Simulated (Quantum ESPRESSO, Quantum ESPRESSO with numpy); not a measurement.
# RbCl: |S| of electrons against n = N_ionised, fitted and tested on a withheld row

System: RbCl, 1 Rb and 1 Cl in the cell, space group Pm-3m. Cell as run: a = 3.785, b = 3.785, c = 3.785 Å, angles 90.0, 90.0, 90.0°, 2 atoms. From the study “What limits the mobility in RbCl”.

Method: DFT LDA, scalar-relativistic, plane waves, PseudoDojo stringent norm-conserving pseudopotentials (Quantum ESPRESSO 7.5). Settings shared by all rows: cutoff 56 Ry, fixed occupations. The relaxation-time mobilities include in-scattering, computed again from the inputs after a first pass without it. The continuum model cannot tell whether a carrier traps itself on a few atoms, as holes do in many halides and oxides. Two models stand side by side: the polaron model dresses the carrier and counts polar modes alone, while the relaxation-time model keeps the bare mass and adds acoustic and impurity scattering, so their mobilities need not agree. Hellwarth's formula also reads low where kT is well under the phonon energy, by about 3kT/2ħω. These are closed-form models on parabolic, isotropic bands, good for trends.

Parabolic valleys; elastic rates added, polar scattering with in-scattering (Rode's ladder).

The table, with one value held back:

| n = N_ionised (cm⁻³) | \|S\| of electrons (μV/K) |
| --- | --- |
| 1.000e15 | 946 |
| 1.000e16 | 748 |
| 1.000e17 | ? |
| 1.000e18 | 365 |
| 1.000e19 | 185 |
| 1.000e20 | 57 |

Choose a law, fit it, and give the withheld |S| of electrons (n = N_ionised = 1.000e17 cm⁻³).

**Law.** For a non-degenerate semiconductor the Seebeck coefficient moves by (k/e) ln 10 = 198 μV/K for each decade of carriers, a straight line in log10 n. Only rows with |S| over 200 μV/K (a picked bound, near the onset of degeneracy) and past any maximum of |S| are used. In symbols, S = c0 + c1 log10 n, with |S| of electrons in μV/K.

**Fit.** Least squares on 3 rows: the means are 16.3333 for log10 n and 686.333 for the value; the sums about the means are Sxx = 4.66667 and Sxy = -902.333. So c1 = Sxy/Sxx = -193.36 and c0 = 686.333 − c1 × 16.3333 = 3844.5.

| n = N_ionised (cm⁻³) | log10 n | computed | fit | computed − fit |
| --- | --- | --- | --- | --- |
| 1.000e15 | 15 | 946 | 944.1 | 1.9 |
| 1.000e16 | 16 | 748 | 750.7 | -2.7 |
| 1.000e18 | 18 | 365 | 364.0 | 1.0 |

The slope is -193 μV/K a decade, 97 % of the non-degenerate 198.

**Prediction.** At n = N_ionised = 1.000e17 cm⁻³, log10 n = 17, so the law predicts 557.4 μV/K. The computed value is 554 μV/K, 3.4 below the prediction (0.6 % of it). The row lies between fitted rows, so this is an interpolation.

Wall times in the study that this comes from, which may hold more runs than are used here (LDA, RbCl, 2 atoms, cutoff 56 Ry), on shared hosts:

| program | run | k-mesh | dense mesh | hardware | runs | wall time |
| --- | --- | --- | --- | --- | --- | --- |
| Quantum ESPRESSO's pw.x | SCF | 4×4×4 | – | 4 MPI ranks of Arm Neoverse V2 | 7 | 1.7 to 2.5 s each |
| Quantum ESPRESSO's pw.x | cell relaxation | 6×6×6 | – | 4 MPI ranks of Arm Neoverse V2 | 1 | 14 s |
| Quantum ESPRESSO's pw.x | SCF | 6×6×6 | – | 4 MPI ranks of Arm Neoverse V2 | 1 | 2.6 s |
| Quantum ESPRESSO's pw.x | states at fixed density | 18×18×18 | 18×18×18 | 4 MPI ranks of Arm Neoverse V2 | 1 | 20 s |
| Quantum ESPRESSO's pw.x | bands at fixed density | – | – | 4 MPI ranks of Arm Neoverse V2 | 8 | 0.97 to 16 s each |
| Quantum ESPRESSO's ph.x | phonons by linear response | 6×6×6 | – | 4 MPI ranks of Arm Neoverse V2 | 1 | 28 s |
| Quantum ESPRESSO's dynmat.x | zone-centre modes, IR and Raman | 6×6×6 | – | 1 thread of Arm Neoverse V2 | 2 | 0.47 s each |

Each time is that of one step. Some steps read the files of earlier runs, which need not all be listed here.

[Hosts, paths, dates, database ids (printed as entryN), source tags and the programs' standing remarks are cut or masked in the printed files.]
